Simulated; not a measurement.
# RbClO3: valence-band photoemission, part 2 of 3

What would valence photoemission of RbClO3 look like, and what sets its shape?

DFT, PBEsol, plane-wave PAW, default files, scalar-relativistic (the session's first sound run).

So far. Step 2 (The base run): At this level the gap is 5.34 eV on the path.

**3. With spin–orbit coupling**

This step: DFT, PBEsol, plane-wave PAW, default files, with spin-orbit coupling.

Spin–orbit coupling splits and shifts levels of heavy atoms, so the bands are solved again with spinors.

Input file input.yaml:

```yaml
crystal:
  lattice:
    - [3.046, 1.75860892, 2.7243333333]
    - [-3.046, 1.75860892, 2.7243333333]
    - [0.0, -3.5172178399, 2.7243333333]
  atoms:
    - { symbol: Rb, position: [0.0, 0.0, 0.0] }
    - { symbol: Cl, position: [0.4668, 0.4668, 0.4668] }
    - { symbol: O, position: [0.1389, 0.5277, 0.5277] }
    - { symbol: O, position: [0.5277, 0.5277, 0.1389] }
    - { symbol: O, position: [0.5277, 0.1389, 0.5277] }
kpoints:
  mp_grid: { grid: [6, 6, 6] }
  band_path:
    path:
      - [[0.0, 0.0, 0.0], [0.5, 0.5, 0.5], [0.555537, 0.444463, 0.5]]
      - [[0.5, -0.444463, 0.444463], [0.5, 0.0, 0.0], [0.0, 0.0, 0.0], [0.472232, -0.472232, 0.0]]
      - [[0.527768, 0.0, 0.472232], [0.5, 0.0, 0.5], [0.0, 0.0, 0.0]]
    npoints: 12
scf:
  occupations: { method: fermi_dirac, width: 0.02 }
  n_extra_bands: 28
hamiltonian:
  xc: pbesol
  pseudopotentials: { kind: paw_fr }
output:
  forces: true
  stress: true
  dos:
    projected: true
    de: 0.05
    e_range: [-28, 12]
    nscf_kmesh: { grid: [10, 10, 10] }
    method: { smearing: { sigma: 0.08, scheme: gaussian } }
  fatbands: true
magnetization:
  noncollinear: true
  spin_orbit: true
```

Launch:

```sh
dft run input.yaml --threads 2 --pin off --max-ram 4096MiB --backend cpu --events-out ev --progress --plain --runs-dir out
```

Numbers of over 12 decimals in the logs are rounded to 6 here.

The log of the run:

```text
[...]
non-collinear run that drives no moment, with spin-orbit: no starting moment large enough to seed its density (crystal.atoms[].spin), no starting occupations that ask for one, no magnetisation constraint and no magnetic field, so the semilocal B_xc is pinned to zero
Crystal: 5 atoms, lattice volume = 87.561 Å³
Basis set: ecut = 420 eV, 1707 PW (Γ), exchange–correlation on 60×60×60 points (8 copies of the dense FFT grid, shifted against one another)
Bands: 62, of which v1, the nominal top of the filled ones, is band 34 counted from 1 (33 counted from 0)
Symmetry: 6 space group operations + 6 with time reversal
[...]
k-points: 32 of 216 (time reversal used)
Projection manifold: j_resolved (fully-relativistic pseudo-atomic orbitals)
[...]
SCF iter   1: F=—  HF=-5962.645039 eV  |F-HF|=—  |Δ(HF+E_count)|=         —  Δρ=1.02e-1  dr2=1.48e1  dr2_m=0.00e0 (ungated)  ethr=3.10e-3  |M|=0.00e0 ∫|m|=0.00e0 μB  |m|>n=0.0e0 m-floor=0.0e0 τ_xc=0.0e0  β_m=0.30  ⟨swp⟩=7.2  Hψ=10792  notcnv=0  defer=272
[...]
spin=Noncollinear: Resta preconditioning applied to the charge; magnetization (m_x, m_y, m_z) channels mix plain (no charge-response kernel on spin).
SCF iter   2: F=—  HF=-5958.949853 eV  |F-HF|=—  |Δ(HF+E_count)|=    3.70e0  Δρ=5.64e-2  dr2=4.58e0  dr2_m=0.00e0 (ungated)  ethr=3.10e-3  |M|=0.00e0 ∫|m|=0.00e0 μB  |m|>n=0.0e0 m-floor=0.0e0 τ_xc=0.0e0  β_m=0.46  ⟨swp⟩=2.9  Hψ=3570  notcnv=0  defer=702
[...]
SCF iter   9: F=-5957.186216 eV  HF=-5957.186216 eV  |F-HF|=1.11e-8  |Δ(HF+E_count)|=   2.77e-8  Δρ=3.51e-6  dr2=1.32e-8  dr2_m=0.00e0 (ungated)  ethr=2.94e-10  |M|=0.00e0 ∫|m|=0.00e0 μB  |m|>n=0.0e0 m-floor=0.0e0 τ_xc=0.0e0  ⟨swp⟩=13.1  Hψ=14728  notcnv=0
SCF 1 converged in 9 iterations: F = -5957.186216 eV  dr2 = 1.32e-8
[...]
NSCF: frozen V_eff on 87 k-points
[...]
SCF converged after 9 iterations
Magnetization: |M| = 0.0000 μB,  M = (+0.0000, +0.0000, +0.0000) μB
Absolute magnetization: 0.0000 μB (∫|m|)
  site 0: m = (+0.0000, +0.0000, +0.0000) μB, |m| = 0.0000 μB  (R = 1.27 Å)
  site 1: m = (+0.0000, +0.0000, +0.0000) μB, |m| = 0.0000 μB  (R = 0.61 Å)
  site 2: m = (+0.0000, +0.0000, +0.0000) μB, |m| = 0.0000 μB  (R = 0.61 Å)
  site 3: m = (+0.0000, +0.0000, +0.0000) μB, |m| = 0.0000 μB  (R = 0.61 Å)
  site 4: m = (+0.0000, +0.0000, +0.0000) μB, |m| = 0.0000 μB  (R = 0.61 Å)
Free energy (F): -5957.186216 eV
[...]
Internal energy: -5957.186216 eV  (E = F + TS)
E sigma→0 (E₀):  -5957.186216 eV
Fermi energy:    5.736462 eV
[...]
--- Forces (eV/Å), atoms counted from 1 ---
  atom   1  Rb    -0.00000000    -0.00000000    -0.03649152
  atom   2  Cl     0.00000000     0.00000000     1.24729102
  atom   3  O     -0.89649519    -0.51759174    -0.40353955
  atom   4  O     -0.00000000     1.03518348    -0.40353955
  atom   5  O      0.89649519    -0.51759174    -0.40353955
  max |Σ_I F_I| component: 1.81e-4 eV/Å
--- Stress (GPa, compression-positive) ---
        3.496252       0.000000       0.000000
       -0.000000       3.496252      -0.000000
       -0.000000      -0.000000       1.233338
  P = ⅓ Tr σ = 2.7419 GPa (27.419 kbar)
--- Band table (eV; the first three rows and the last of 32) ---
  k-point 0: bands = [... 30 lower, 2.4468, 2.4468, 2.4543, 2.4543, 8.9668, 8.9668, 10.3408, 10.3408, ... 24 higher]
  k-point 1: bands = [... 30 lower, 2.4337, 2.4349, 2.5272, 2.5382, 9.2262, 9.2357, 10.0898, 10.0899, ... 24 higher]
  k-point 2: bands = [... 30 lower, 2.4031, 2.4043, 2.6273, 2.6366, 9.3667, 9.3859, 10.0986, 10.1151, ... 24 higher]
  k-point 31: bands = [... 30 lower, 2.7359, 2.7359, 3.0716, 3.0716, 8.3973, 8.3973, 8.4319, 8.4319, ... 24 higher]
```

The job ended after 2.5 min (2 threads of Arm Neoverse V2, shared host; peak memory 0.83 GiB).

Numbers from this step:

```yaml
free_energy: -5957.1862 eV
fermi_energy: 5.736 eV
pressure: 2.742 GPa
gap_on_the_k_mesh: 5.326 eV
gap_on_the_path: 5.325 eV
least_direct_gap_on_the_path: 5.325 eV
valence_top_on_path: 3.00e-4 eV
```

Electronic bands along the path, in eV, zero at the valence-band maximum; v1 is the highest filled band, c1 the lowest empty one:

```tsv
point	v4	v3	v2	v1	c1	c2	c3	c4
Γ	-0.62	-0.62	-0.62	-0.62	5.89	5.89	7.27	7.27
halfway	-0.48	-0.48	-0.42	-0.42	6.24	6.24	6.27	6.28
T	-0.34	-0.34	0.00	0.00	5.33	5.33	5.36	5.36
halfway	-0.34	-0.34	0.00	0.00	5.33	5.34	5.37	5.37
H2	-0.35	-0.35	-0.01	-0.01	5.36	5.36	5.40	5.40
jump to H0	-0.35	-0.35	-0.01	-0.01	5.36	5.36	5.40	5.40
halfway	-0.56	-0.56	-0.20	-0.19	5.81	5.82	6.25	6.28
L	-0.69	-0.69	-0.41	-0.41	6.07	6.07	7.21	7.21
halfway	-0.65	-0.65	-0.49	-0.48	6.36	6.38	6.85	6.87
Γ	-0.62	-0.62	-0.62	-0.62	5.89	5.89	7.27	7.27
halfway	-0.66	-0.66	-0.36	-0.35	6.37	6.40	6.87	6.88
S0	-0.51	-0.51	-0.24	-0.23	5.72	5.72	5.89	5.90
jump to S2	-0.51	-0.51	-0.24	-0.23	5.72	5.72	5.89	5.90
halfway	-0.50	-0.50	-0.24	-0.23	5.71	5.72	5.88	5.88
F	-0.50	-0.50	-0.24	-0.24	5.71	5.71	5.88	5.88
halfway	-0.58	-0.58	-0.43	-0.42	6.35	6.37	6.47	6.47
Γ	-0.62	-0.62	-0.62	-0.62	5.89	5.89	7.27	7.27
```

Of the projections kept (Rb s, Rb p, Cl s, Cl p, O s, O p, not projected), the largest for each band there; the rest of the weight can lie on other orbitals:

```tsv
point	v4	v3	v2	v1	c1	c2	c3	c4
Γ	O p 0.99	O p 0.99	O p 0.74	O p 0.74	Rb s 0.61	Rb s 0.61	Cl p 0.43	Cl p 0.43
T	O p 1.00	O p 1.00	O p 0.67	O p 0.67	Cl p 0.44	Cl p 0.44	Cl p 0.45	Cl p 0.45
H2	O p 1.00	O p 1.00	O p 0.68	O p 0.68	Cl p 0.44	Cl p 0.44	Cl p 0.45	Cl p 0.45
H0	O p 1.00	O p 1.00	O p 0.68	O p 0.68	Cl p 0.44	Cl p 0.44	Cl p 0.45	Cl p 0.45
L	O p 0.99	O p 0.99	O p 0.72	O p 0.72	Cl p 0.40	Cl p 0.40	Cl p 0.42	Cl p 0.42
Γ	O p 0.99	O p 0.99	O p 0.74	O p 0.74	Rb s 0.61	Rb s 0.61	Cl p 0.43	Cl p 0.43
```

Side by side:

```tsv
quantity	this run	base run	difference
gap on the path (eV)	5.3254	5.3433	-0.0179
least direct gap on the path (eV)	5.3255	5.3433	-0.0178
gap on the k-mesh (eV)	5.3257	5.3433	-0.0176
```

The path shows a direct gap of 5.33 eV (valence top at T, conduction bottom at T).

**4. With r²SCAN**

This step: DFT, r2SCAN, plane-wave PAW, default files, scalar-relativistic.

The run is repeated with r²SCAN on the same cell, to see how much the levels hang on the functional.

Edit input.yaml of step 3 so:

```diff
@@ -21,6 +21,6 @@
   occupations: { method: fermi_dirac, width: 0.02 }
-  n_extra_bands: 28
+  n_extra_bands: 14
 hamiltonian:
-  xc: pbesol
-  pseudopotentials: { kind: paw_fr }
+  xc: r2scan
+  pseudopotentials: { kind: paw }
 output:
@@ -33,6 +33,2 @@
     nscf_kmesh: { grid: [10, 10, 10] }
-    method: { smearing: { sigma: 0.08, scheme: gaussian } }
   fatbands: true
-magnetization:
-  noncollinear: true
-  spin_orbit: true
```

The log of the run:

```text
[...]
Crystal: 5 atoms, lattice volume = 87.561 Å³
Basis set: ecut = 500 eV, 2193 PW (Γ), exchange–correlation on 144×144×144 points (64 copies of the dense FFT grid, shifted against one another)
Bands: 31, of which v1, the nominal top of the filled ones, is band 17 counted from 1 (16 counted from 0)
Symmetry: 6 space group operations
[...]
k-points: 32 of 216 (time reversal used)
[...]
SCF iter   1: F=—  HF=-6063.446419 eV  |F-HF|=—  |Δ(HF+E_count)|=         —  Δρ=8.77e-3  dr2=6.39e-2  dr2_τ=4.28e-1  ethr=1.77e-3  ⟨swp⟩=7.6  Hψ=5787  notcnv=0  defer=40
[...]
SCF iter   6: F=-6063.494750 eV  HF=-6063.494750 eV  |F-HF|=8.16e-8  |Δ(HF+E_count)|=   1.67e-6  Δρ=9.81e-6  dr2=5.26e-8  dr2_τ=8.14e-9  ethr=2.94e-10  ⟨swp⟩=9.6  Hψ=5803  notcnv=0
SCF 1 converged in 6 iterations: F = -6063.494750 eV  dr2 = 5.26e-8
[...]
SCF converged after 6 iterations
Free energy (F): -6063.494750 eV
[...]
Internal energy: -6063.494750 eV  (E = F + TS)
E sigma→0 (E₀):  -6063.494750 eV
Fermi energy:    5.689466 eV
[...]
--- Forces (eV/Å), atoms counted from 1 ---
  atom   1  Rb     0.00000000    -0.00000000    -0.01340644
  atom   2  Cl     0.00000000     0.00000000     0.90306722
  atom   3  O     -0.62656098    -0.36174515    -0.29653442
  atom   4  O     -0.00000000     0.72349030    -0.29653442
  atom   5  O      0.62656098    -0.36174515    -0.29653442
  max |Σ_I F_I| component: 5.75e-5 eV/Å
--- Stress (GPa, compression-positive) ---
        2.440866      -0.000000       0.000000
       -0.000000       2.440866      -0.000000
       -0.000000      -0.000000       0.657632
  P = ⅓ Tr σ = 1.8465 GPa (18.465 kbar)
--- Band table (eV; the first three rows and the last of 32) ---
  k-point 0: bands = [... 13 lower, 1.0939, 1.0939, 2.0588, 2.1505, 9.3978, 10.6471, 10.6471, 11.1563, ... 10 higher]
  k-point 1: bands = [... 13 lower, 1.0364, 1.0676, 2.0478, 2.2228, 9.6483, 10.3851, 10.6122, 11.3039, ... 10 higher]
  k-point 2: bands = [... 13 lower, 1.0036, 1.0148, 2.0211, 2.3186, 9.6308, 10.5492, 10.5784, 11.4341, ... 10 higher]
  k-point 31: bands = [... 13 lower, 1.3565, 1.3565, 2.3474, 2.7617, 8.6243, 8.6243, 9.7991, 13.0914, ... 10 higher]
```

Run time: 46 s. Hardware: 2 threads; peak memory 0.58 GiB.

Numbers from this step:

```yaml
free_energy: -6063.4948 eV
fermi_energy: 5.689 eV
pressure: 1.846 GPa
gap_on_the_k_mesh: 5.863 eV
share_of_occupied_states_in_no_projected_shell: 0.0158 of the occupied states in the window
gap_on_the_path: 5.863 eV
least_direct_gap_on_the_path: 5.863 eV
valence_top_on_path: 0 eV
```

Electronic bands along the path, in eV, zero at the valence-band maximum; v1 is the highest filled band, c1 the lowest empty one:

```tsv
point	v4	v3	v2	v1	c1	c2
Γ	-1.67	-1.67	-0.70	-0.61	6.64	7.88
halfway	-1.56	-1.56	-0.56	-0.41	6.81	6.81
T	-1.41	-1.41	-0.41	0.00	5.86	5.86
halfway	-1.41	-1.41	-0.42	0.00	5.87	5.87
H2	-1.42	-1.41	-0.43	-0.01	5.90	5.91
jump to H0	-1.42	-1.41	-0.43	-0.01	5.90	5.91
halfway	-1.65	-1.54	-0.63	-0.20	6.35	6.83
L	-1.77	-1.75	-0.76	-0.41	6.61	7.81
halfway	-1.75	-1.72	-0.73	-0.48	7.02	7.54
Γ	-1.67	-1.67	-0.70	-0.61	6.64	7.88
halfway	-1.81	-1.66	-0.73	-0.36	6.96	7.47
S0	-1.62	-1.47	-0.58	-0.23	6.25	6.47
jump to S2	-1.62	-1.47	-0.58	-0.23	6.25	6.47
halfway	-1.62	-1.47	-0.58	-0.24	6.24	6.46
F	-1.62	-1.46	-0.58	-0.24	6.24	6.45
halfway	-1.78	-1.55	-0.66	-0.42	7.00	7.02
Γ	-1.67	-1.67	-0.70	-0.61	6.64	7.88
```

Of the projections kept (Rb s, Rb p, Cl s, Cl p, O s, O p, not projected), the largest for each band there; the rest of the weight can lie on other orbitals:

```tsv
point	v4	v3	v2	v1	c1	c2
Γ	O p 0.95	O p 0.95	O p 0.99	O p 0.74	Rb s 0.61	Cl p 0.44
T	O p 0.94	O p 0.94	O p 1.00	O p 0.67	Cl p 0.45	Cl p 0.45
H2	O p 0.94	O p 0.94	O p 1.00	O p 0.68	Cl p 0.45	Cl p 0.45
H0	O p 0.94	O p 0.94	O p 1.00	O p 0.68	Cl p 0.45	Cl p 0.45
L	O p 0.96	O p 0.91	O p 0.99	O p 0.72	Cl p 0.41	Cl p 0.43
Γ	O p 0.95	O p 0.95	O p 0.99	O p 0.74	Rb s 0.61	Cl p 0.44
```

The DOS has structure finer than the step of the table below, so its rows give means over 2 eV, whole bins alone (the curve runs from -25.0 to 14.9 eV). Peaks (eV: height): total -20.4: 27.5, -8.6: 24.0, -7.3: 12.6, -1.6: 14.1; O 2p -6.6: 5.91, -3.0: 10.2, -1.6: 13.2, -0.6: 8.36; Rb 4p -8.6: 23.2; Cl 3p -20.4: 6.82, -7.3: 4.54, -6.6: 2.89, 6.6: 1.64; O 2s -20.4: 18.9, -11.3: 2.58.

* holds the states left over by the projection beside any projected weight of its own. DOS against E, zero at the valence-band maximum; means over each step; 7 of 9 lines; values in states/eV/cell:

```tsv
E (eV)	total	O 2p	Rb 4p	Cl 3p	O 2s	Cl 3s	Rb 5p*
-24	0.300	0.00132	0	2.8e-4	0.00115	0.00155	0
-22	0	0	0	0	0	0	0
-20	2.00	0.0931	7.0e-4	0.490	1.38	4.4e-5	0
-18	0	0	0	0	0	0	0
-16	0	0	0	0	0	0	0
-14	0	0	0	0	0	0	0
-12	0.986	0.172	0.0157	0.100	0.437	0.245	0.00357
-10	0.0148	0.00244	0.00111	0.00103	0.00595	0.00378	3.0e-5
-8	4.30	0.662	2.90	0.474	0.203	0.00975	0.0237
-6	1.70	0.865	0.00107	0.435	0.334	0.00569	0.0564
-4	0.992	0.921	0	0.00264	0.00151	2.1e-4	0.0513
-2	3.01	2.82	0	0.0398	0.00553	0.00257	0.124
0	2.00	1.71	0	0.132	0.00198	0.0769	0.0648
2	0	0	0	0	0	0	0
4	0	0	0	0	0	0	0
6	1.43	0.453	0	0.583	0.0951	0.00718	0.221
8	2.32	0.595	0	0.461	0.0872	0.128	0.680
10	3.27	0.161	0	0.0668	0.0125	0.0422	2.67
12	2.68	0.0506	0	0.0235	0.00477	0.0104	2.52
```

Maxima picked by a test of local sharpness, so broad peaks and shoulders can be missing; peaks within 0.45 eV of a curve's cut are left out. Valence peaks, by row:

```tsv
photon energy (eV)	binding energy (eV)	height (% of the maximum within 13 eV)	main shell	its share (%)
60	20.41	10.78	O 2s	81.34
60	11.31	9.924	O 2s	46.83
60	8.665	9.85	Rb 4p	45.36
60	6.815	38.25	O 2p	76.64
60	3.015	76.34	O 2p	99.62
60	1.615	100	O 2p	99.43
60	0.6149	79.84	O 2p	99.19
1487	20.41	20.65	O 2s	85.59
1487	11.26	19.94	O 2s	46.71
1487	8.665	100	Rb 4p	97.02
1487	7.115	26.5	O 2s	40
1487	3.015	4.291	O 2p	67.36
1487	1.615	5.703	O 2p	66.26
1487	0.3149	12.82	Cl 3s	55.93
9252	20.46	17.93	O 2s	77.29
9252	11.31	22.48	Cl 3s	51.58
9252	8.715	100	Rb 4p	97.45
9252	0.2649	14.19	Cl 3s	87.13
```

Spectra as before, but with a recipe of its own (widths, and in some runs the light), which changes peak heights and what is resolved: Gaussian 0.2 eV, Lorentzian 0.1 eV plus 0.08 times the binding energy, linear light, analyser at 0°, Fermi edge at 300 K; some photon energies differ too.

Side by side:

```tsv
quantity	this run	base run	difference
gap on the path (eV)	5.8626	5.3433	0.519
least direct gap on the path (eV)	5.8626	5.3433	0.519
gap on the k-mesh (eV)	5.8626	5.3433	0.519
```

The two runs differ clearly in the gap on the k-mesh: 5.86 eV against 5.34 eV.

At this level the gap is 5.86 eV on the path.

**5. A coarser DOS mesh**

This step: DFT, PBEsol, plane-wave PAW, default files, scalar-relativistic.

A coarser mesh is cheaper; this run shows what it does to the DOS. The DOS is also smeared by Gaussians here, in place of tetrahedra.

input.yaml, the sections that differ from step 4:

```yaml
kpoints:
  mp_grid: { grid: [6, 6, 6] }
hamiltonian:
  xc: pbesol
  pseudopotentials: { kind: paw }
output:
  forces: true
  stress: true
  dos:
    projected: true
    de: 0.05
    e_range: [-28, 12]
    nscf_kmesh: { grid: [4, 4, 4] }
    method: { smearing: { sigma: 0.1, scheme: gaussian } }
# crystal, scf: as in step 4
```

The log of the run:

```text
[...]
Crystal: 5 atoms, lattice volume = 87.561 Å³
Basis set: ecut = 420 eV, 1707 PW (Γ), exchange–correlation on 60×60×60 points (8 copies of the dense FFT grid, shifted against one another)
Bands: 31, of which v1, the nominal top of the filled ones, is band 17 counted from 1 (16 counted from 0)
Symmetry: 6 space group operations
[...]
k-points: 32 of 216 (time reversal used)
[...]
SCF iter   1: F=—  HF=-5956.678501 eV  |F-HF|=—  |Δ(HF+E_count)|=         —  Δρ=7.94e-3  dr2=3.96e-2  ethr=1.77e-3  ⟨swp⟩=6.4  Hψ=5419  notcnv=0  defer=77
[...]
SCF iter   6: F=-5956.671316 eV  HF=-5956.671316 eV  |F-HF|=1.52e-7  |Δ(HF+E_count)|=   3.92e-6  Δρ=9.09e-6  dr2=6.00e-8  ethr=2.94e-10  ⟨swp⟩=10.4  Hψ=5939  notcnv=0
SCF 1 converged in 6 iterations: F = -5956.671316 eV  dr2 = 6.00e-8
[...]
SCF converged after 6 iterations
Free energy (F): -5956.671316 eV
[...]
Internal energy: -5956.671316 eV  (E = F + TS)
E sigma→0 (E₀):  -5956.671316 eV
Fermi energy:    5.739871 eV
[...]
--- Forces (eV/Å), atoms counted from 1 ---
  atom   1  Rb     0.00000000    -0.00000000    -0.03654928
  atom   2  Cl    -0.00000000     0.00000000     1.24636924
  atom   3  O     -0.89584743    -0.51721775    -0.40326459
  atom   4  O     -0.00000000     1.03443551    -0.40326459
  atom   5  O      0.89584743    -0.51721775    -0.40326459
  max |Σ_I F_I| component: 2.62e-5 eV/Å
--- Stress (GPa, compression-positive) ---
        3.493487       0.000000      -0.000000
       -0.000000       3.493487      -0.000000
        0.000000      -0.000000       1.232630
  P = ⅓ Tr σ = 2.7399 GPa (27.399 kbar)
--- Band table (eV; the first three rows and the last of 32) ---
  k-point 0: bands = [... 13 lower, 1.4773, 1.4773, 2.4472, 2.4540, 8.9672, 10.3623, 10.3623, 10.8036, ... 10 higher]
  k-point 1: bands = [... 13 lower, 1.4150, 1.4489, 2.4346, 2.5326, 9.2315, 10.0918, 10.3262, 10.9539, ... 10 higher]
  k-point 2: bands = [... 13 lower, 1.3832, 1.3923, 2.4040, 2.6320, 9.3772, 10.1078, 10.2946, 10.9864, ... 10 higher]
  k-point 31: bands = [... 13 lower, 1.7410, 1.7410, 2.7361, 3.0717, 8.4149, 8.4149, 9.4489, 12.6262, ... 10 higher]
```

Run time: 4.6 s. Hardware: 2 threads; peak memory 0.39 GiB.

This step gave:

* free energy: -5956.6713 eV
* Fermi energy: 5.740 eV
* pressure: 2.740 GPa
* gap on the k-mesh: 5.343 eV
* share of occupied states in no projected shell: 0.0155 of the occupied states in the window

The DOS has structure finer than the step of the table below, so its rows give means over 2 eV, whole bins alone (the curve runs from -25.3 to 14.2 eV). Peaks (eV: height): total -24.2: 10.2, -19.3: 18.6, -8.4: 18.9, -1.5: 11.0; O 2p -6.6: 4.02, -2.9: 8.55, -1.5: 10.2, -0.6: 7.34; Rb 4p -8.4: 17.8; Cl 3p -19.3: 4.78, -7.1: 2.46, -6.6: 1.93, 6.4: 1.78; O 2s -24.6: 3.34, -19.3: 12.5, -10.7: 2.21, -6.6: 1.75.

* holds the states left over by the projection beside any projected weight of its own. The DOS by E, zero at the valence-band maximum; means over each step; 7 of 9 lines; values in states/eV/cell:

```tsv
E (eV)	total	O 2p	Rb 4p	Cl 3p	O 2s	Cl 3s	Rb 5p*
-24	2.00	0.137	2.1e-4	0.0350	0.349	0.454	0
-22	0	0	0	0	0	0	0
-20	2.00	0.104	8.1e-4	0.512	1.35	4.8e-5	0
-18	0.00145	7.6e-5	0	3.6e-4	9.9e-4	0	0
-16	0	0	0	0	0	0	0
-14	0	0	0	0	0	0	0
-12	0.0174	0.00307	1.6e-4	0.00241	0.00774	0.00394	6.2e-5
-10	0.983	0.165	0.0218	0.107	0.438	0.232	0.00365
-8	3.64	0.359	2.87	0.277	0.103	0.00955	0.0112
-6	2.36	1.15	0.0325	0.610	0.478	0.00716	0.0678
-4	0.619	0.570	0	0.00222	0.00106	1.6e-4	0.0325
-2	3.38	3.14	0	0.0470	0.00730	0.00320	0.153
0	2.00	1.71	0	0.127	0.00219	0.0803	0.0668
2	0	0	0	0	0	0	0
4	0	0	0	0	0	0	0
6	2.17	0.687	0	0.796	0.142	0.0369	0.348
8	2.84	0.467	0	0.268	0.0511	0.117	1.46
10	3.81	0.124	0	0.0555	0.00842	0.0285	3.47
12	1.73	0.0317	0	0.0127	0.00386	0.00745	1.61
```

Maxima picked by a test of local sharpness, so broad peaks and shoulders can be missing; peaks within 0.45 eV of a curve's cut are left out. Valence peaks, by row:

```tsv
photon energy (eV)	binding energy (eV)	height (% of the maximum within 13 eV)	main shell	its share (%)
40.8	24.58	7.472	O 2p	40.76
40.8	19.28	14.6	O 2s	76.97
40.8	10.68	12.29	O 2p	47.37
40.8	8.433	40.19	Rb 4p	86.16
40.8	6.533	46.15	O 2p	85.73
40.8	2.933	87.49	O 2p	99.8
40.8	1.533	100	O 2p	99.74
40.8	0.483	83.81	O 2p	99.2
400	24.43	42.72	Rb 4s	47.04
400	19.28	67.41	O 2s	82.85
400	10.68	37.98	O 2s	61.4
400	8.433	100	Rb 4p	94.35
400	6.533	54.33	O 2s	47.14
400	2.933	25.11	O 2p	95.78
400	1.533	30.19	O 2p	90.99
400	0.433	30.93	O 2p	72.25
1487	24.33	36.8	Rb 4s	69.38
1487	19.28	26.93	O 2s	88.11
1487	10.68	19.22	O 2s	51.55
1487	8.433	100	Rb 4p	98.16
1487	6.583	18.41	O 2s	58.37
1487	0.333	7.361	Cl 3s	51.91
5950	24.28	73.99	Rb 4s	84.56
5950	19.28	18.83	O 2s	92.08
5950	10.68	18.38	Cl 3s	50.62
5950	8.433	100	Rb 4p	98.66
5950	0.283	6.357	Cl 3s	83.24
```

Spectra as before, but with a recipe of its own (widths, and in some runs the light), which changes peak heights and what is resolved: Gaussian 0.35 eV, Lorentzian 0.05 eV plus 0.03 times the binding energy, linear light, analyser at 30°, Fermi edge at 77 K; some photon energies differ too.

The two runs compared:

```tsv
quantity	this run	base run	difference
gap on the k-mesh (eV)	5.3433	5.3433	-1.8e-15
```

(Continued in part 3 of 3.)

[Logs are printed without paths, hosts, clocks, repeated set-up lines and the standing remarks that a program may print on its own settings, such as how far it seeks lower states.]

[Hosts, paths, dates, database ids (printed as entryN), source tags and the programs' standing remarks are cut or masked in the printed files.]

[Maps of the electrostatic potential energy from the program leave out the sawtooth potential of an applied field or a dipole correction, so their vacuum need not be flat; work functions include it.]

[Peak lists hold at most the 14 tallest peaks of each spectrum; further lines can be left out.]
